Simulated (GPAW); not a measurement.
# The O K excitation threshold of ZrO2 (Cubic zirconia, Fm-3m) under uniform strain

For each volume the threshold was computed as E(hole) − E(ground) plus the lowest empty eigenvalue of the hole cell (GPAW, PBE, 18-atom cell, total energies on 3×4×4 k points, the eigenvalue on 4×5×5, hole spin-paired). The values are raw, 9 eV above the value with the free atom's term for the hole's spin taken off; only their change is used. The threshold is the spectrum's zero, where absorption may be weak, not the visible edge.

| volume | ln(V/V₀) | threshold (eV) |
| --- | --- | --- |
| V × 0.94 | -0.06188 | 539.730 |
| V × 0.97 | -0.03046 | ? |
| V × 1 | +0.00000 | 539.557 |
| V × 1.03 | +0.02956 | 539.465 |
| V × 1.06 | +0.05827 | 539.375 |

The database entry behind the starting cell differs from later determinations by our own check (about 0.5 % short), so it need not match the best structure at ambient conditions.

Fit a straight line in ln(V/V₀), give its slope, and predict the threshold at V × 0.97.

The means of the given rows are x̄ = +0.00649 and Ē = 539.532 eV. Σ(x − x̄)(E − Ē) = -0.02337 and Σ(x − x̄)² = 0.00793, so the slope is -2.95 eV, and the line passes the given rows within 0.006 eV. At x = -0.03046 it gives 539.532 + (-2.95) × (-0.03695) = 539.641 eV. The run gives 539.642 eV, a miss of -0.001 eV over a total move of -0.355 eV. The slope is the clamped-ion volume deformation potential of the lowest empty level of the hole cell on this mesh (the hole may pull it below the band edge) against the O 1s level, with the hole's relaxation included: the threshold falls by 0.029 eV for 1 % of expansion. The charged cell's image error also scales with the cell's size and isn't taken out.

Wall times in the study that this comes from, which may hold more runs than are used here (GPAW, PBE, ZrO2, cutoff 500 eV), all on 4 MPI ranks of Intel Xeon Platinum 8559C (Emerald Rapids), shared host:

| run | atoms | k-mesh | spectrum's k-mesh | empty bands | core hole | wall time |
| --- | --- | --- | --- | --- | --- | --- |
| SCF | 3 | 8×8×8 | – | – | – | 5.6 s |
| core-level spectrum | 18 | 3×4×4 | 4×5×5 | 149 | FCH | 4 min |
| core-level spectrum | 18 | 3×4×4 | 4×5×5 | 142 | FCH | 4.3 min |
| core-level spectrum | 18 | 3×4×4 | 4×5×5 | 146 | FCH | 3.3 min |
| core-level spectrum | 18 | 3×4×4 | 4×5×5 | 153 | FCH | 4.1 min |
| core-level spectrum | 18 | 3×4×4 | 4×5×5 | 156 | FCH | 6.2 min |

[Hosts, paths, dates, database ids (printed as entryN), source tags and the programs' standing remarks are cut or masked in the printed files.]

[Lists of maxima count a maximum above −3 eV only where it reaches 4 % of the highest in the window and stands out from its surroundings by 2 % of it (1.5 % where it reaches 55 %); shoulders and weaker maxima are passed over, and of the rest the first, up to two pre-edge ones and the few strongest are named.]
